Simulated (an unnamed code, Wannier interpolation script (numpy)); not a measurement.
# ZrTi: cost and accuracy of the Hall conductivities, part 2 of 2

Cheaper and tighter settings are run for ZrTi. Which results move, and what do they cost?

unnamed code; PBE, plane waves, spinors with spin–orbit coupling; Wannier interpolation.

So far, spin Hall conductivity: step 4 (sums over the zone) -157.

## Step 7: Sums over the zone

Level of this step: Wannier interpolation of PBE plane-wave DFT on spinors with spin-orbit coupling, PAW potentials; rigid bands, intrinsic parts (Wannier interpolation script (numpy)).

The script again builds its own model from the overlaps and sums it.

berry.in reads:

```
seed = w
model = projections
fermi_energy = 13.53486
temperature = 300
threads = 4
electrons = 8
meshes = 25 25 15  50 50 30  75 75 45
reduce_mesh = true
outer_window = 7.53 46.17
frozen_window = 7.53 16.53
subspace_iterations = 15
spread_steps = 150
start = atomic
broadening = 0.1
plane = -0.0 -0.5 -0.5  0 1 0  0 0 1
plane_points = 61
node_window = 0.2
node_mesh = 14
bands_file = bands.tsv
path = 0 0 0  0.5 0 0  0.33333333 0.33333333 0  0 0 0  0 0 0.5  0.5 0 0.5
check_window = 1.5
```

On the command line:

```
$ python berry.py berry.in
```

Numbers of over 12 decimals in the logs are rounded to 6 here.

What it wrote:

```text
Wannier interpolation of Berry-phase quantities

 bands 84, functions 36, k-points 75 (5 5 3), neighbours 8
 states in the outer window: 64 to 67; frozen: 14 to 20
 subspace: Omega_I = 36.7947 A^2 after 15 iterations; least singular value of the projections 5.75e-02; spread descent 150 steps; share on the trial orbitals 0.9883
 total spread 47.6296 A^2
   n      centre (A)                     spread (A^2)
   1   -0.3761    0.5332    0.4892     1.5753
   2   -0.4683    0.4507   -0.5170     1.5578
   3   -0.3501    0.4458   -0.5715     1.5454
   4   -0.4838    0.4270    0.5843     1.5510
   5    0.6401    0.2572    0.4758     1.5558
   6    0.5873    0.2997   -0.5240     1.5413
[...]
sums are averaged over 24 operations of the point group (12 with time reversal)
 Fermi level of the model for 8 electrons at 300 K: 13.5079 eV (-27 meV from the typed one)

 bands on the path within 1.5 eV of the Fermi level: miss against the run's own, r.m.s. 36.3 meV, largest 282 meV (1582 levels)
 model ready after 24 s

 anomalous Hall conductivity at the Fermi level (S/cm)
   mesh            T = 0: yz          zx          xy    |  T: yz          zx          xy       seconds   points summed
   25   25   15          0.0         0.0         0.0  |         0.0         0.0         0.0       7.4      9375
   50   50   30          0.0         0.0         0.0  |         0.0         0.0         0.0       5.3      6300
   75   75   45          0.0         0.0         0.0  |         0.0         0.0         0.0      14.0     16200
 mesh 25 25 15: spin Hall z:xy x:yz y:zx    -170.3     -10.5      54.4; orbital    2797.7    5140.0    4148.1; Nernst   0.000   0.000   0.000
 mesh 50 50 30: spin Hall z:xy x:yz y:zx    -176.0      11.7      40.0; orbital    2819.6    5123.8    4122.6; Nernst   0.000   0.000   0.000
 mesh 75 75 45: spin Hall z:xy x:yz y:zx    -176.4      13.4      40.4; orbital    2818.9    5124.7    4122.8; Nernst   0.000   0.000   0.000
 largest part removed by the averaging on the shifted mesh 25 25 15 (noise of model and mesh): ahc 6, shc 22, ohc 39

 at the Fermi level, T = 300 K: states below 8.000, density of states 1.971 /eV a cell
[...]
plasma energies xx yy zz (eV):    3.637    3.637    3.099
[...]
spin Hall conductivity ((hbar/e) S/cm); rows current, columns field
   x         0.0        0.0        0.0
             0.0        0.0       13.4
             0.0      -40.4        0.0
   y         0.0        0.0      -13.4
             0.0        0.0        0.0
            40.4        0.0        0.0
   z         0.0     -176.4        0.0
           176.4        0.0        0.0
             0.0        0.0        0.0
 orbital (atom-centred) Hall conductivity ((hbar/e) S/cm); rows current, columns field
   x         0.0        0.0        0.0
             0.0        0.0     5124.7
             0.0    -4122.8        0.0
   y         0.0        0.0    -5124.7
             0.0        0.0        0.0
          4122.8        0.0        0.0
   z         0.0     2818.9        0.0
         -2818.9        0.0        0.0
             0.0        0.0        0.0
[...]
curvature map on 61 x 61 points: largest |Omega| x y z (A^2)       70.8       50.6       21.1

 touching points of neighbouring bands within 0.2 eV: 40 found (7 s; the search isn't exhaustive)
    k (fractional)              lower band  E-EF (eV)  Chern number
  -0.1627   0.0421   0.3978        7      -0.006 line or unresolved
  -0.1912   0.0926  -0.1324        7      -0.087 line or unresolved
  -0.4547  -0.1249  -0.2724        9       0.177 line or unresolved
   0.0000   0.0000  -0.3333        5       0.078 line or unresolved
   0.0713   0.0949   0.0203        7       0.098 line or unresolved
  -0.1400   0.3057  -0.4866        9       0.168 line or unresolved
  -0.0108  -0.1255  -0.3847        7       0.076 line or unresolved
  -0.1488   0.1237  -0.3935        7       0.032 line or unresolved
   0.1855  -0.1447   0.4369        7      -0.195 line or unresolved
  -0.0262   0.0152   0.3249        5       0.061 line or unresolved
   0.0000   0.0000   0.3333        5       0.078 line or unresolved
  -0.3492  -0.3501  -0.2773       10       0.068       -1
   0.3456   0.2160  -0.4976       11       0.152 line or unresolved
  -0.4521  -0.1330   0.2492        9       0.173 line or unresolved
  -0.1806   0.3175   0.4905        9       0.155 line or unresolved
   0.1831  -0.1048   0.1066        7      -0.049 line or unresolved
   0.0499  -0.0639   0.3015        5      -0.039 line or unresolved
   0.1714  -0.3155  -0.4811        9       0.141 line or unresolved
   0.2166   0.4109  -0.4993       11       0.121 line or unresolved
   0.1486  -0.3165   0.4829        9       0.137 line or unresolved
   0.3131   0.3442  -0.2208       11       0.159 line or unresolved
   0.1450   0.0242   0.0166        6      -0.048 line or unresolved
  -0.2499  -0.2639  -0.4772       11       0.102 line or unresolved
   0.0641  -0.1874   0.0087        6      -0.097 line or unresolved
  -0.3006  -0.4682   0.4917       11       0.112 line or unresolved
  -0.0517   0.1789   0.0184        6      -0.054 line or unresolved
  -0.3512  -0.3449   0.2907       11       0.068       +1
  -0.3831  -0.3076  -0.2405       11       0.144 line or unresolved
   0.3821   0.3083  -0.2413       11       0.147 line or unresolved
  -0.2691  -0.4642  -0.3790       11       0.164 line or unresolved
   0.4009   0.2208   0.5000       11       0.101 line or unresolved
  -0.3483  -0.3079   0.2821       10       0.062 line or unresolved
   0.3436   0.3216   0.2792       10       0.053 line or unresolved
   0.3226   0.3420   0.2787       10       0.055 line or unresolved
   0.1415  -0.1664   0.0118        6      -0.020 line or unresolved
   0.3140   0.3441  -0.2868       10       0.052 line or unresolved
  -0.0946   0.1969  -0.0101        6      -0.144 line or unresolved
   0.0494  -0.1782  -0.0182        6      -0.053 line or unresolved
  -0.1398  -0.0373  -0.0144        6      -0.075 line or unresolved
   0.1793  -0.1330  -0.0123        6      -0.068 line or unresolved

 done after 63 s
```

Run time: 63 s. Hardware: 4 threads of Intel Xeon Platinum 8488C (Sapphire Rapids), shared host; peak memory 0.4 GiB.

Counting electrons on the dense mesh moves the Fermi energy by -27 meV from the typed one; the mesh and smearing of the self-consistent run and the miss of the model all enter. All sums of the script use the moved value.

The model follows the run's bands within 1.5 eV of the Fermi energy to 36 meV r.m.s. and 282 meV at worst, inside the 50 and 400 meV that were set as limits.

On the meshes from coarse to fine the spin Hall component z:xy at 300 K reads -170, -176 and -176 (hbar/e) S/cm. The last step changes it by under 1 %, so at the Fermi energy the sum has settled for this model.

## Step 8: SCF on spinors, the unnamed code

The chain is run anew with the self-consistent mesh, the Wannier mesh and the top of the frozen window raised together, so their effects aren't told apart.

input.yaml reads:

```yaml
crystal:
  lattice:
    - [3.1089941869, 0.0, 0.0]
    - [-1.5544970934, 2.6924679461, 0.0]
    - [0.0, 0.0, 4.920467]
  atoms:
    - { symbol: Zr, position: [0.0, 0.0, 0.0] }
    - { symbol: Ti, position: [0.33333333, 0.66666667, 0.5] }
kpoints:
  mp_grid: { grid: [10, 10, 6] }
  band_path:
    path:
      - [0.0, 0.0, 0.0]
      - [0.5, 0.0, 0.0]
      - [0.3333333333, 0.3333333333, 0.0]
      - [0.0, 0.0, 0.0]
      - [0.0, 0.0, 0.5]
      - [0.5, 0.0, 0.5]
    npoints: 15
scf:
  occupations: { method: fermi_dirac, width: 0.05 }
  n_extra_bands: 30
  max_iter: 120
hamiltonian:
  xc: pbe
magnetization:
  noncollinear: true
  spin_orbit: true
output:
  write_bands: true
  eigenvalues: true
checkpoint:
  write: ck
```

On the command line:

```
$ dft run input.yaml --threads 4 --pin off --max-ram 9216MiB --backend cpu --events-out ev --progress --plain --runs-dir out
```

What it wrote:

```text
[...]
Crystal: 2 atoms, lattice volume = 41.189 Å³
Basis set: ecut = 420 eV, 809 PW (Γ)
Bands: 54, of which v1, the nominal top of the filled ones, is band 24 counted from 1 (23 counted from 0)
Symmetry: 12 space group operations + 12 with time reversal
[...]
k-points: 56 of 600 (time reversal used)
Projection manifold: j_resolved (fully-relativistic pseudo-atomic orbitals)
[...]
k-point 0: bands = [... 20 lower, 14.2138, 14.2138, 14.2595, 14.2595, 14.3937, 14.3937, 14.5280, 14.5280, ... 26 higher]
  k-point 1: bands = [... 20 lower, 14.1065, 14.1065, 14.1303, 14.1330, 14.1715, 14.1715, 14.2939, 14.2939, ... 26 higher]
  k-point 2: bands = [... 20 lower, 13.5828, 13.5828, 13.9167, 13.9167, 14.0578, 14.0632, 14.0994, 14.0994, ... 26 higher]
  k-point 55: bands = [... 20 lower, 12.4242, 12.4350, 12.8147, 12.8454, 13.2980, 13.3076, 13.4706, 13.5262, ... 26 higher]
[key lines of the parts left out:]
SCF converged after 9 iterations
Magnetization: |M| = 0.0000 μB,  M = (+0.0000, +0.0000, +0.0000) μB
Free energy (F): -6684.287966 eV
Fermi energy:    13.477677 eV
```

Wall time 7.7 s (4 threads); peak memory 0.73 GiB.

Read from the output:

```yaml
fermi_energy: 13.48 eV
```

The run, held to time reversal, converged; its Fermi energy lies at 13.48 eV on this program's zero.

Against the run before, the free energy moves by 4.1 meV an atom.

## Step 9: Wannier functions

The Wannier step is made anew for this run.

Trial orbitals: Zr 5s, Zr 5p, Zr 4d, Ti 4s, Ti 4p and Ti 3d (36 spinor functions). The windows are counted from the Fermi energy of the run before: outer to 33.1 eV above it, frozen to 4.0 eV.

input.yaml, the sections that differ from step 8:

```yaml
kpoints:
  mp_grid: { grid: [10, 10, 6] }
checkpoint:
  read: ck
output:
  wannier:
    kmesh: [6, 6, 4]
    projections:
      - { species: Zr, l: s, shell: 5 }
      - { species: Zr, l: p, shell: 5 }
      - { species: Zr, l: d, shell: 4 }
      - { species: Ti, l: s, shell: 4 }
      - { species: Ti, l: p, shell: 4 }
      - { species: Ti, l: d, shell: 3 }
    seedname: w
    disentanglement:
      window: [7.53, 46.59]
      frozen_window: [7.53, 17.48]
      conv_tol: 1.0e-07
      mix: 1.0
    minimise: true
    conv_tol: 1.0e-05
    max_iter: 1500
    write_tb: true
# crystal, scf, hamiltonian, magnetization: as in step 8
```

What it wrote:

```text
[...]
Crystal: 2 atoms, lattice volume = 41.189 Å³
Basis set: ecut = 420 eV, 809 PW (Γ)
Bands: 54, of which v1, the nominal top of the filled ones, is band 24 counted from 1 (23 counted from 0)
Symmetry: 12 space group operations + 12 with time reversal
[...]
k-points: 56 of 600 (time reversal used)
Projection manifold: j_resolved (fully-relativistic pseudo-atomic orbitals)
[...]
WARN: <dir> 2588 periodic images of 2400 elements of H(R) lie 4.88e-4 to 1.95e-3 Å beyond their element's nearest image, near the 9.77e-4 Å window within which an element is shared among its images; whether they share it moves the interpolated H(k) by 3.2e-2 eV (Frobenius norm, root mean square over the Brillouin zone); at the model's own mesh points H(k) does not change
[key lines of the parts left out:]
SCF converged after 3 iterations
Magnetization: |M| = 0.0000 μB,  M = (+0.0000, +0.0000, +0.0000) μB
Free energy (F): -6684.287966 eV
Fermi energy:    13.477693 eV
```

Wall time 35 s (4 threads); peak memory 0.93 GiB; 1.9 min of CPU time.

Read from the output:

```yaml
gauge_invariant_spread: 37.56 Å²
total_spread: 45.72 Å²
line_searches_of_the_spread: 105
subspace_iterations: 480
mean_miss_of_frozen_states_between_mesh_points: 0.003152 eV
```

## Step 10: Sums over the zone

The script again builds its own model from the overlaps and sums it.

berry.in reads:

```
seed = w
model = projections
fermi_energy = 13.47768
temperature = 300
threads = 4
electrons = 8
meshes = 24 24 16  48 48 32  72 72 48
reduce_mesh = true
outer_window = 7.53 45.59
frozen_window = 7.53 17.48
subspace_iterations = 15
spread_steps = 150
start = atomic
l_leaves_out = 2 5  # p shells of the metals
broadening = 0.2
plane = -0.5 -0.0 -0.5  1 0 0  0 0 1
plane_points = 61
node_window = 0.2
node_mesh = 14
bands_file = bands.tsv
path = 0 0 0  0.5 0 0  0.33333333 0.33333333 0  0 0 0  0 0 0.5  0.5 0 0.5
check_window = 1.5
```

On the command line:

```
$ python berry.py berry.in
```

What it wrote:

```text
Wannier interpolation of Berry-phase quantities

 bands 84, functions 36, k-points 144 (6 6 4), neighbours 8
 states in the outer window: 60 to 67; frozen: 16 to 22
 subspace: Omega_I = 38.9118 A^2 after 15 iterations; least singular value of the projections 5.60e-02; spread descent 150 steps; share on the trial orbitals 0.9896
 total spread 51.0897 A^2
   n      centre (A)                     spread (A^2)
   1    0.2757    0.6165   -0.2891     1.6552
   2    0.3209    0.5742   -0.3763     1.6743
   3    0.0209    0.4755    0.6540     1.7242
   4    0.1018    0.5066    0.6534     1.6990
   5   -0.6956    0.4121   -0.2342     1.7280
   6   -0.6893    0.4024   -0.3206     1.7301
[...]
sums are averaged over 24 operations of the point group (12 with time reversal)
 Fermi level of the model for 8 electrons at 300 K: 13.5045 eV (+27 meV from the typed one)

 bands on the path within 1.5 eV of the Fermi level: miss against the run's own, r.m.s. 6.2 meV, largest 56 meV (1582 levels)
 model ready after 51 s

 anomalous Hall conductivity at the Fermi level (S/cm)
   mesh            T = 0: yz          zx          xy    |  T: yz          zx          xy       seconds   points summed
   24   24   16          0.0         0.0         0.0  |         0.0         0.0         0.0       7.5      9216
   48   48   32          0.0         0.0         0.0  |         0.0         0.0         0.0       9.7      7200
   72   72   48          0.0         0.0         0.0  |         0.0         0.0         0.0      16.0     19152
 mesh 24 24 16: spin Hall z:xy x:yz y:zx    -191.5     -18.6      14.4; orbital    2430.2    5296.6    5071.2; Nernst   0.000   0.000   0.000
 mesh 48 48 32: spin Hall z:xy x:yz y:zx    -186.9     -26.6      32.7; orbital    2425.6    5253.6    5068.8; Nernst   0.000   0.000   0.000
 mesh 72 72 48: spin Hall z:xy x:yz y:zx    -186.7     -24.9      32.8; orbital    2424.8    5239.3    5068.9; Nernst   0.000   0.000   0.000
 largest part removed by the averaging on the shifted mesh 24 24 16 (noise of model and mesh): ahc 96, shc 16, ohc 191

 at the Fermi level, T = 300 K: states below 8.000, density of states 2.000 /eV a cell
[...]
plasma energies xx yy zz (eV):    3.697    3.697    3.287
[...]
spin Hall conductivity ((hbar/e) S/cm); rows current, columns field
   x         0.0        0.0        0.0
             0.0        0.0      -24.9
             0.0      -32.8        0.0
   y         0.0        0.0       24.9
             0.0        0.0        0.0
            32.8        0.0        0.0
   z         0.0     -186.7        0.0
           186.7        0.0        0.0
             0.0        0.0        0.0
 orbital (atom-centred) Hall conductivity ((hbar/e) S/cm); rows current, columns field
   x         0.0        0.0        0.0
             0.0        0.0     5239.3
             0.0    -5068.9        0.0
   y         0.0        0.0    -5239.3
             0.0        0.0        0.0
          5068.9        0.0        0.0
   z         0.0     2424.8        0.0
         -2424.8        0.0        0.0
             0.0        0.0        0.0
[...]
curvature map on 61 x 61 points: largest |Omega| x y z (A^2)       36.0       42.7       36.7

 touching points of neighbouring bands within 0.2 eV: 34 found (8 s; the search isn't exhaustive)
    k (fractional)              lower band  E-EF (eV)  Chern number
  -0.0295  -0.0462  -0.4938        7       0.002 line or unresolved
   0.1196  -0.1431   0.4450        7      -0.093 line or unresolved
   0.4282   0.4433   0.2992        9       0.137 line or unresolved
  -0.1040   0.0758  -0.4422        7       0.036 line or unresolved
   0.4221   0.4160  -0.3576        9      -0.132 line or unresolved
   0.1334  -0.2614   0.4292        9       0.195 line or unresolved
  -0.0457   0.0079   0.4787        7       0.074 line or unresolved
  -0.2531  -0.4980  -0.4880       11       0.130 line or unresolved
   0.1667   0.0000   0.0000        7      -0.089 line or unresolved
  -0.4879  -0.2813  -0.4993       11       0.132 line or unresolved
  -0.4556  -0.1549  -0.3341        9      -0.040 line or unresolved
   0.1575   0.1555  -0.4793        9       0.157 line or unresolved
  -0.1553   0.3099   0.4763        9       0.160 line or unresolved
  -0.4123  -0.1659   0.3587        9      -0.156 line or unresolved
  -0.2802  -0.1141  -0.3260        9       0.191 line or unresolved
   0.1667  -0.1667   0.0000        7      -0.089 line or unresolved
   0.4573   0.2259  -0.4974       11       0.125 line or unresolved
  -0.1597  -0.1517  -0.4767        9       0.156 line or unresolved
   0.2486   0.4972  -0.4845       11       0.130 line or unresolved
   0.2246   0.3273   0.4992       11       0.123 line or unresolved
  -0.3307  -0.3382  -0.2646       11       0.104 line or unresolved
  -0.3283  -0.3378   0.2734       11       0.091 line or unresolved
  -0.3305  -0.4443  -0.4989       11       0.122 line or unresolved
   0.0966   0.0875  -0.0478        6      -0.075 line or unresolved
   0.3310   0.3331  -0.2647       11       0.103 line or unresolved
  -0.0970  -0.0910   0.0431        6      -0.098 line or unresolved
   0.3427   0.3267   0.2718       11       0.094 line or unresolved
   0.0680   0.1114   0.0485        6      -0.053 line or unresolved
  -0.3256  -0.3316  -0.2650       11       0.104 line or unresolved
   0.1069  -0.1814  -0.0406        6      -0.051 line or unresolved
  -0.3269  -0.3363  -0.3147       10       0.023 line or unresolved
  -0.3238  -0.3388   0.3170       10       0.023 line or unresolved
   0.2927   0.3544  -0.3191       10       0.029       +1
   0.3268   0.3370  -0.3127       10       0.026 line or unresolved

 done after 97 s
```

It took 98 s on 4 threads; peak memory 0.66 GiB.

Counting electrons on the dense mesh moves the Fermi energy by +27 meV from the typed one; the mesh and smearing of the self-consistent run and the miss of the model all enter. All sums of the script use the moved value.

The model follows the run's bands within 1.5 eV of the Fermi energy to 6.2 meV r.m.s. and 56 meV at worst, inside the 50 and 400 meV that were set as limits.

On the meshes from coarse to fine the spin Hall component z:xy at 300 K reads -192, -187 and -187 (hbar/e) S/cm. The last step changes it by under 1 %, so at the Fermi energy the sum has settled for this model.

## Step 11: Side by side

```csv
run,spin Hall conductivity ((hbar/e) S/cm),"miss along the path near the Fermi energy, r.m.s. (eV)",core-minutes
"420 eV, SCF 6×6×4, Wannier 4×4×3",-157,0.0467,5.0
"420 eV, SCF 8×8×4, Wannier 5×5×3",-176,0.0363,5.3
"420 eV, SCF 10×10×6, Wannier 6×6×4",-187,0.00624,9.4
```

The runs together, line x:yz. The spin Hall conductivity, x:yz by shift of the Fermi energy, zero at the neutral filling; values in (hbar/e) S/cm:

```csv
shift of the Fermi energy (eV),"420 eV, SCF 6×6×4, Wannier 4×4×3","420 eV, SCF 8×8×4, Wannier 5×5×3","420 eV, SCF 10×10×6, Wannier 6×6×4"
-1.50,166,198,112
-1.35,122,170,132
-1.20,65.1,78.5,49.9
-1.05,3.6,113,68.4
-0.95,15.5,117,77.2
-0.80,72.4,103,60.5
-0.65,-18.7,17.7,-25.6
-0.50,-32.1,5.5,47.2
-0.35,-21.4,44.3,40.5
-0.20,-99.1,5.2,6.2
-0.05,-150,18.5,-12.9
0.00,-127,13.4,-24.9
0.05,-78.2,6.3,-38.1
0.20,-114,-228,-272
0.35,-372,-416,-501
0.50,-467,-468,-529
0.65,-743,-764,-785
0.80,-710,-806,-833
0.95,-112,-272,-217
1.05,-185,-226,-155
1.20,-280,-308,-320
1.35,-442,-324,-376
1.50,-211,-165,-192
```

## Step 12: Outcome

| Property | Result |
| --- | --- |
| spin Hall conductivity z:xy, 420 eV, SCF 6×6×4, Wannier 4×4×3 | -157 (hbar/e) S/cm |
| spin Hall conductivity z:xy, 420 eV, SCF 8×8×4, Wannier 5×5×3 | -176 (hbar/e) S/cm |
| spin Hall conductivity z:xy, 420 eV, SCF 10×10×6, Wannier 6×6×4 | -187 (hbar/e) S/cm |

In words: From the first to the last of the runs compared the spin Hall conductivity goes from -157 to -187 (hbar/e) S/cm, at 1.9 times the cost; the last two runs agree within 6 %. The key l_leaves_out is set in some of the runs alone, so the orbital Hall values in their logs rest on different operators. Some of the Wannier steps also ran the program's own minimisation, which adds to their cost and isn't used in the sums. Only the intrinsic part is computed; wherever there are carriers, scattering adds side-jump and skew parts of either sign. The cell comes from a database of computed structures and need not be a phase that has been made.

[Logs and program files are shortened in this print: banners, set-up blocks, solver, clock and traceback lines can be left out without a mark of their own.]

[Logs are printed without paths, hosts, clocks, repeated set-up lines and the standing remarks that a program may print on its own settings, such as how far it seeks lower states.]

[Hosts, paths, dates, database ids (printed as entryN), source tags and the programs' standing remarks are cut or masked in the printed files.]

[Where a cell is said to come from a database of computed structures, the database is the Materials Project.]

[Lattice constants of own cells that a recipe calls measured were typed without a cited source.]
